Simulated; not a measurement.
# How KI (Fm-3m) expands on warming

How much does KI expand with temperature?

Measurements to reproduce:
- volume expansion coefficient 113.7 1e-6/K near room temperature (given in “Descriptors for thermal expansion in solids”, 2017, arXiv:1701.03966)

Method: DFT LDA, scalar-relativistic, plane waves, PAW.

## 1. The starting structure

The structure is cubic, space group Fm-3m (No. 225). Conventional cell: a = 7.066 Å, b = 7.066 Å, c = 7.066 Å, α = 90.00°, β = 90.00°, γ = 90.00°. Nearest to K lie 6 I at 3.53 Å. Nearest to I lie 6 K at 3.53 Å. Farther neighbours and most contacts between anions are not listed.

## 2. A first coarse run

Before spending time, one coarse run tells the gap and the pressure of the starting cell.

The input, input.yaml:

```yaml
crystal:
  lattice:
    - [0.0, 3.532775, 3.532775]
    - [3.532775, 0.0, 3.532775]
    - [3.532775, 3.532775, 0.0]
  atoms:
    - { symbol: K, position: [0.0, 0.0, 0.0] }
    - { symbol: I, position: [0.5, 0.5, 0.5] }
kpoints:
  mp_grid: { grid: [4, 4, 4] }
hamiltonian:
  xc: lda
scf:
  occupations: { method: gaussian, width: 0.1 }
output:
  forces: true
  stress: true
  eigenvalues: true
```

Command:

```
$ dft run input.yaml --threads 4 --pin off --max-ram 16384MiB --backend cpu --events-out ev --progress --plain --runs-dir out
```

Numbers of over 12 decimals in the logs are rounded to 6 here.

Output:

```text
Engine: dft, x86_64-unknown-linux-gnu
Pseudopotentials: kind: paw
Pseudopotential: K, paw, valence charge 9, recommended cutoff 420 eV (normal), K.paw
Pseudopotential: I, paw, valence charge 17, recommended cutoff 420 eV (normal), I.paw
Functional definition: SPW92
  exchange = slater_x
  correlation = pw_c
Crystal: 2 atoms, lattice volume = 88.182 Å³
Basis set: ecut = 420 eV, 1759 PW (Γ)
Bands: 17, of which v1, the nominal top of the filled ones, is band 13 counted from 1 (12 counted from 0)
Symmetry: 48 space group operations
Space group: Fm-3m (ITA 225), of the structure as read, at distance tolerance 4.5e-5 Å
k-points: 8 of 64
Non-local potential: K, projectors of the file, l = 0: 3, l = 1: 2, l = 2: 2
Non-local potential: I, projectors of the file, l = 0: 2, l = 1: 2, l = 2: 2, l = 3: 2
PAW form: soft (Blöchl's): semilocal exchange-correlation on the pseudo side does not see the compensation charge
PAW frozen core: K, regenerated for the run's functional, and the local potential with it (the file was generated under x = pbe(κ = 0.804, μ = 0.219515), c = pbe(β = 0.066725))
PAW frozen core: I, regenerated for the run's functional, and the local potential with it (the file was generated under x = pbe(κ = 0.804, μ = 0.219515), c = pbe(β = 0.066725))
PAW one-centre angular grid: K, 110 points (default); XC on 64 Gauss nodes
PAW one-centre angular grid: I, 590 points (default); XC on 64 Gauss nodes
Initial density: superposition of atomic densities (neutral atoms: chi_scale 0, normalization atom), corrected by the library's trained network
Initial wavefunctions: pseudopotential atomic-orbital guess
Functional: x = slater, c = lda
SCF iter   1: F=—  HF=-8855.058115 eV  |F-HF|=—  |Δ(HF+E_count)|=         —  Δρ=4.31e-3  dr2=7.36e-3  ethr=1.77e-3  ⟨swp⟩=6.4  Hψ=763  notcnv=0
preconditioner: auto → none  [insulator: Δε(μ)=3.589 eV  Ē_g=13.460 eV  σ=0.100 eV  W_gap=1.00  n_scr=14 (ndim 8)  ℏωp=14.8 eV  f_vac=0.139  D(μ)=0.00/eV (n_scr^D=0)  ε∞_Penn≈2.2]
SCF iter   2: F=—  HF=-8855.055427 eV  |F-HF|=—  |Δ(HF+E_count)|=   2.69e-3  Δρ=2.15e-3  dr2=1.72e-3  ethr=2.83e-5  ⟨swp⟩=2.0  Hψ=243  notcnv=0
SCF iter   3: F=—  HF=-8855.055396 eV  |F-HF|=—  |Δ(HF+E_count)|=   3.04e-5  Δρ=6.36e-4  dr2=6.39e-4  ethr=6.60e-6  ⟨swp⟩=2.0  Hψ=240  notcnv=0
SCF iter   4: F=—  HF=-8855.055099 eV  |F-HF|=—  |Δ(HF+E_count)|=   2.98e-4  Δρ=1.40e-4  dr2=2.32e-5  ethr=2.46e-6  ⟨swp⟩=3.0  Hψ=240  notcnv=0
SCF iter   5: F=—  HF=-8855.055087 eV  |F-HF|=—  |Δ(HF+E_count)|=   1.14e-5  Δρ=2.57e-5  dr2=7.38e-7  ethr=8.94e-8  ⟨swp⟩=2.0  Hψ=240  notcnv=0
SCF iter   6: F=-8855.055087 eV  HF=-8855.055087 eV  |F-HF|=4.19e-9  |Δ(HF+E_count)|=   3.68e-7  Δρ=4.17e-6  dr2=8.36e-9  ethr=3.85e-10  ⟨swp⟩=7.2  Hψ=683  notcnv=0
SCF 1 converged in 6 iterations: F = -8855.055087 eV  dr2 = 8.36e-9
  greatest PAW one-centre occupation: 1.000 electrons in one spin orbital (limit 2), on the I atom at site 1 (counted from 0), in its partial waves of l = 2
SCF converged after 6 iterations
Free energy (F): -8855.055087 eV
Harris-Foulkes:  -8855.055087 eV  (|F-HF|=4.19e-9)
Internal energy: -8855.055087 eV  (E = F + TS)
E sigma→0 (E₀):  -8855.055087 eV
Fermi energy:    3.803860 eV
--- Per-component energies (eV) ---
  E_band       = -527.480402
  E_kinetic    = 443.126765
  E_local      = -2837.770024  (includes V_loc(G=0)·N_el)
  E_nonlocal   = -69.792785
  E_hartree    = 1340.208693
  E_xc         = -260.082891
  E_vxc        = -291.967390  (∫ρ·V_xc dr)
  E_paw        = -5403.351261  (= ΣΔE_a)
  E_vpaw       = -451.491452  (= ΣTr[D̂ρ^β])
  E_aug_tail   = 0.000059  (compensation charges beyond the density's cutoff)
  E_ewald      = -2068.432357
  E_core_change = 1.038715  (= ΣΔE_core)
  E_smearing   = -0.000000  (= −TS)
  E_closure    = 0.000000  (closes the sum)
  Σ components = -8855.055087   (vs F -8855.055087, Δ=0.00e0)
--- Forces (eV/Å), atoms counted from 1 ---
  atom   1  K     -0.00000000     0.00000000    -0.00000000
  atom   2  I      0.00000000     0.00000000     0.00000000
  max |Σ_I F_I| component: 4.27e-29 eV/Å
--- Stress (GPa, compression-positive) ---
       -1.306057      -0.000000      -0.000000
       -0.000000      -1.306057      -0.000000
       -0.000000      -0.000000      -1.306057
  P = ⅓ Tr σ = -1.3061 GPa (-13.061 kbar)
--- Band table (eV; the first three rows and the last of 8) ---
  k-point 0: bands = [... 9 lower, -8.6159, 1.9998, 1.9998, 1.9998, 5.6049, 8.3004, 8.3004, 8.3004]
  k-point 1: bands = [... 9 lower, -8.4586, 1.1936, 1.8150, 1.8150, 6.7450, 8.3421, 8.9143, 8.9143]
  k-point 2: bands = [... 9 lower, -8.3140, 0.6162, 1.6482, 1.6482, 7.2494, 9.4415, 9.9806, 9.9806]
  k-point 7: bands = [... 9 lower, -8.4050, 1.2421, 1.2421, 1.3710, 8.2401, 8.2401, 8.3955, 9.9118]
```

Elapsed: 0.34 s, on 4 threads of Intel Xeon Platinum 8488C (Sapphire Rapids), shared host; peak memory 0.34 GiB.

A gap read on the k-mesh alone can miss the band edges.

This step gave:

| Property | Result |
| --- | --- |
| pressure | -1.306 GPa |
| gap on the k-mesh | 3.605 eV |
| volume per atom | 44.09 Å³ |

The start is under -1.3 GPa at this level and looks like an insulator or semiconductor on this mesh.

## 3. Relaxation

Phonons are second derivatives about a minimum, so cell and atoms are relaxed first, inside the symmetry of the start.

input.yaml, the sections that differ from step 2:

```yaml
kpoints:
  mp_grid: { grid: [6, 6, 6] }
scf:
  occupations: { method: gaussian, width: 0.02 }
output:
  forces: true
  stress: true
  eigenvalues: true
  write_density: true
  write_potential: true
  elf: true
  volumetric_format: npy
relax:
  adjacent_minimum: "off"
  f_tol: 0.005
  max_steps: 80
  cell: { stress_tol: 0.05 }
# crystal, hamiltonian: as in step 2
```

Output:

```text
[...]
Crystal: 2 atoms, lattice volume = 88.182 Å³
Basis set: ecut = 420 eV, 1759 PW (Γ)
Bands: 17, of which v1, the nominal top of the filled ones, is band 13 counted from 1 (12 counted from 0)
Symmetry: 48 space group operations
[...]
k-points: 16 of 216
[...]
SCF iter   1: F=—  HF=-8855.059259 eV  |F-HF|=—  |Δ(HF+E_count)|=         —  Δρ=4.31e-3  dr2=7.75e-3  ethr=1.77e-3  ⟨swp⟩=6.9  Hψ=1633  notcnv=0
[...]
SCF iter   6: F=-8855.056220 eV  HF=-8855.056220 eV  |F-HF|=1.40e-10  |Δ(HF+E_count)|=   1.33e-7  Δρ=2.18e-6  dr2=1.11e-9  ethr=3.85e-10  ⟨swp⟩=10.5  Hψ=2045  notcnv=0
SCF 1 converged in 6 iterations: F = -8855.056220 eV  dr2 = 1.11e-9
[...]
relax step   1: F+E_penalty+E_count = -8855.05622008 eV  Δ(F+E_penalty+E_count) = +0.000e0 eV  max|allowed force component| = 2.999e-29 eV/Å  Δτ_max = 0.0000 Å  P = -1.314 GPa  Ω = 88.182 Å³  (6 SCF iters, dr2 threshold 1.00e-7 eV, accepted)
Crystal: 2 atoms, lattice volume = 84.449 Å³
Basis set: ecut = 420 eV, 1639 PW (Γ)
[...]
iter 1 solved again at ethr=1.13e-5 eV; its pass at ethr=3.10e-3 eV (dr2=2.94e-3 eV) is discarded
[...]
SCF iter   5: F=-8855.082313 eV  HF=-8855.082313 eV  |F-HF|=2.07e-8  |Δ(HF+E_count)|=   5.87e-7  Δρ=8.23e-6  dr2=5.24e-8  ethr=7.69e-10  ⟨swp⟩=8.8  Hψ=2106  notcnv=0
SCF 2 converged in 5 iterations: F = -8855.082313 eV  dr2 = 5.24e-8
relax step   2: F+E_penalty+E_count = -8855.08231257 eV  Δ(F+E_penalty+E_count) = -2.609e-2 eV  max|allowed force component| = 1.729e-29 eV/Å  Δτ_max = 0.0000 Å  P = -0.873 GPa  Ω = 84.449 Å³  energy of the carried Pulay correction = +3.668e-4 eV  (5 SCF iters, dr2 threshold 2.00e-7 eV, accepted)
Crystal: 2 atoms, lattice volume = 77.921 Å³
Basis set: ecut = 420 eV, 1471 PW (Γ)
[...]
SCF iter   5: F=-8855.097018 eV  HF=-8855.097018 eV  |F-HF|=4.22e-8  |Δ(HF+E_count)|=   1.60e-6  Δρ=1.40e-5  dr2=1.40e-7  ethr=7.69e-10  ⟨swp⟩=9.2  Hψ=2190  notcnv=0
SCF 3 converged in 5 iterations: F = -8855.097018 eV  dr2 = 1.40e-7
relax step   3: F+E_penalty+E_count = -8855.09701786 eV  Δ(F+E_penalty+E_count) = -1.471e-2 eV  max|allowed force component| = 1.627e-29 eV/Å  Δτ_max = 0.0000 Å  P = +0.279 GPa  Ω = 77.921 Å³  energy of the carried Pulay correction = +1.048e-3 eV  (5 SCF iters, dr2 threshold 2.00e-7 eV, accepted)
[...]
relax step   4: F+E_penalty+E_count = -8855.09796327 eV  Δ(F+E_penalty+E_count) = -9.454e-4 eV  max|allowed force component| = 2.720e-29 eV/Å  Δτ_max = 0.0000 Å  P = -0.035 GPa  Ω = 79.408 Å³  energy of the carried Pulay correction = +8.882e-4 eV  (5 SCF iters, dr2 threshold 1.95e-7 eV, accepted)
[...]
SCF iter   5: F=-8855.097118 eV  HF=-8855.097118 eV  |F-HF|=1.82e-12  |Δ(HF+E_count)|=  8.55e-11  Δρ=1.19e-7  dr2=5.02e-12  ethr=1.00e-12  ⟨swp⟩=5.2  Hψ=1506  notcnv=0
SCF 5 converged in 5 iterations: F = -8855.097118 eV  dr2 = 5.02e-12
relax step   5: F+E_penalty+E_count = -8855.09711844 eV  Δ(F+E_penalty+E_count) = +8.448e-4 eV  max|allowed force component| = 2.577e-29 eV/Å  Δτ_max = 0.0000 Å  P = -0.038 GPa  Ω = 79.408 Å³  stress off target by 3.84e-2 GPa  SCF on the basis re-selected at this cell (its energy is not comparable with the rows above)  (5 SCF iters)
basis re-selected at this cell: Δ(F+E_penalty+E_count) = +8.448e-4 eV, ΔP = -0.003 GPa vs the last step (what re-selecting the basis moved, of the pressure what is left beyond the Pulay correction that the steps carried, after the strain that the cell walked since its last selection, with what the two solves' SCF thresholds leave and, on support functions, any second-order correction that the steps lacked; it is no m [...]
SCF converged after 5 iterations
Free energy (F): -8855.097118 eV
[...]
Internal energy: -8855.097118 eV  (E = F + TS)
E sigma→0 (E₀):  -8855.097118 eV
Fermi energy:    4.810176 eV
[...]
--- Stress (GPa, compression-positive) ---
       -0.038388      -0.000000      -0.000000
       -0.000000      -0.038388      -0.000000
       -0.000000      -0.000000      -0.038388
  P = ⅓ Tr σ = -0.0384 GPa (-0.384 kbar)
--- Band table (eV; the first three rows and the last of 16) ---
  k-point 0: bands = [... 9 lower, -7.9116, 2.8787, 2.8787, 2.8787, 6.7415, 9.1180, 9.1180, 9.1180]
  k-point 1: bands = [... 9 lower, -7.7683, 2.3414, 2.7541, 2.7541, 7.4447, 9.0654, 9.4424, 9.4424]
  k-point 2: bands = [... 9 lower, -7.5280, 1.5541, 2.5282, 2.5282, 8.1001, 9.9320, 10.2473, 10.2473]
  k-point 15: bands = [... 9 lower, -7.6210, 1.8190, 2.1883, 2.1888, 8.2396, 9.3052, 10.2348, 11.3240]
--- Relaxed structure (4 steps of the walk, 4 accepted, 1 SCFs on fresh bases) ---
  F+E_penalty+E_count = -8855.09711844 eV   max|allowed force component| = 2.577e-29 eV/Å   (the final SCF, on the basis selected at the relaxed cell)
  cell:  # Å, volume = 79.4081 Å³
    - [0, 3.411496, 3.411496]
    - [3.411496, 0, 3.411496]
    - [3.411496, 3.411496, 0]
  atoms:
    - { symbol: K, position: [0, 0, 0] }
    - { symbol: I, position: [0.5, 0.5, 0.5] }
```

It took 1.9 s on 4 threads; peak memory 0.43 GiB; 5.8 s of CPU time.

The steps of the relaxation:

```tsv
step	energy less that of the first step (eV)	largest force component (eV/Å)	pressure (GPa)	volume (Å³)
1	0.0000	0.0000	-1.31	88.18
2	-0.0261	0.0000	-0.87	84.45
3	-0.0408	0.0000	0.28	77.92
4	-0.0417	0.0000	-0.04	79.41
5*	-0.0409	0.0000	-0.04	79.41
```

Relaxation steps marked * repeat the geometry before them on a plane-wave basis chosen anew for their cell, so energy and pressure can jump there.

Forces are held to the 48 operations that the run works with; a distortion that breaks them can't arise in this run.

```tsv
conventional cell, symmetrised	before	after	change
a (Å)	7.066	6.823	-3.4 %
b (Å)	7.066	6.823	-3.4 %
c (Å)	7.066	6.823	-3.4 %
volume (Å³/atom)	44.09	39.70	-9.9 %
```

Final coordinates:

```xyz
2
Lattice="0.0000 3.4115 3.4115 3.4115 0.0000 3.4115 3.4115 3.4115 0.0000" Properties=species:S:1:pos:R:3 pbc="T T T"
K     0.0000    0.0000    0.0000
I     3.4115    3.4115    3.4115
```

Numbers from this step:

```
pressure          : -0.03839 GPa
gap on the k-mesh : 3.863 eV
volume per atom   : 39.70 Å³
```

Valence density in the ac plane of the conventional cell at fractional y = 0.000, with atoms of K and I within 0.2 Å of it. It is the smooth field of the valence electrons, not physical close to the nuclei.

Values in e/Å³, 10 rows by 16 columns, each cell a mean:
```
 3  2  0  0  0  0  1  7  9  3  1  0  0  0  1  3
 0  0  0  0  0  0  0  1  1  0  0  0  0  0  0  0
 0  0  0  0  0  0  0  0  0  0  0  0  0  0  0  0
 1  1  0  0  0  0  0  1  1  0  0  0  0  0  0  1
12  4  1  0  0  0  1  3  4  2  0  0  0  0  2  9
 9  3  1  0  0  0  1  3  3  2  0  0  0  0  1  7
 1  0  0  0  0  0  0  0  0  0  0  0  0  0  0  1
 0  0  0  0  0  0  0  0  0  0  0  0  0  0  0  0
 1  0  0  0  0  0  0  1  1  1  0  0  0  0  0  1
 4  2  0  0  0  0  2  9 12  4  1  0  0  0  1  3
```
Columns run along a (6.8 Å), rows up along c (6.8 Å), edges of the conventional cell, whose origin can differ from the input's. Atoms in or near the plane, at fractional coordinates: K at (0.00, 0.00), K at (0.50, 0.50), I at (0.50, 0.00), I at (0.00, 0.50).

Electrostatic potential energy in the ac plane of the conventional cell at fractional y = 0.000, with atoms of K and I within 0.2 Å of it. With pseudopotentials it is smooth inside the atoms' cores, unlike the true potential.

Ten even steps from '0' (-38 eV) to '9' (8 eV), each cell a mean:
```
0158998579956999730
2479998656557999863
7899999876679999987
9999999998999999999
9999999999999999999
9999999999999999999
6789999987789999976
6568999742368999755
9758998510037999659
9857998500027998669
8658998620148999757
5579999865579999865
7899999988899999988
9999999999999999999
9999999999999999999
8899999987889999998
5689999755568999975
0268998568757999841
0058997589966999720
```
Columns run along a (6.8 Å; values clipped at the 3rd and 97th percentile), rows up along c (6.8 Å), edges of the conventional cell, whose origin can differ from the input's. Atoms in or near the plane, at fractional coordinates: K at (0.00, 0.00), K at (0.50, 0.50), I at (0.50, 0.00), I at (0.00, 0.50).

ELF in the ac plane of the conventional cell at fractional y = 0.000, with atoms of K and I within 0.2 Å of it. It is the smooth field of the valence electrons, not physical close to the nuclei.

Values, 10 rows by 16 columns, each cell a mean:
```
0.81 0.83 0.49 0.09 0.47 0.74 0.61 0.40 0.37 0.54 0.71 0.65 0.16 0.27 0.76 0.82
0.42 0.29 0.09 0.04 0.29 0.64 0.72 0.71 0.70 0.72 0.70 0.44 0.09 0.05 0.22 0.39
0.42 0.40 0.31 0.13 0.06 0.14 0.22 0.26 0.26 0.24 0.17 0.07 0.07 0.24 0.37 0.41
0.66 0.70 0.73 0.53 0.11 0.07 0.36 0.58 0.61 0.47 0.17 0.05 0.35 0.71 0.73 0.67
0.32 0.48 0.69 0.66 0.16 0.31 0.81 0.81 0.75 0.84 0.55 0.10 0.48 0.73 0.58 0.34
0.37 0.54 0.71 0.65 0.16 0.27 0.76 0.82 0.81 0.83 0.49 0.09 0.47 0.74 0.61 0.40
0.70 0.72 0.70 0.44 0.09 0.05 0.22 0.39 0.42 0.29 0.09 0.04 0.29 0.64 0.72 0.71
0.26 0.24 0.17 0.07 0.07 0.24 0.37 0.41 0.42 0.40 0.31 0.13 0.06 0.14 0.22 0.26
0.61 0.47 0.17 0.05 0.35 0.71 0.73 0.67 0.66 0.70 0.73 0.53 0.11 0.07 0.36 0.58
0.75 0.84 0.55 0.10 0.48 0.73 0.58 0.34 0.32 0.48 0.69 0.66 0.16 0.31 0.81 0.81
```
Columns run along a (6.8 Å), rows up along c (6.8 Å), edges of the conventional cell, whose origin can differ from the input's. Atoms in or near the plane, at fractional coordinates: K at (0.00, 0.00), K at (0.50, 0.50), I at (0.50, 0.00), I at (0.00, 0.50).

The relaxation ends with a pressure of -0.04 GPa.

(Continued in part 2 of 5.)

[Logs are printed without paths, hosts, clocks, repeated set-up lines and the standing remarks that a program may print on its own settings, such as how far it seeks lower states.]

[Hosts, paths, dates, database ids (printed as entryN), source tags and the programs' standing remarks are cut or masked in the printed files.]

[A step with changed settings may run another functional than the one named; its input shows which.]
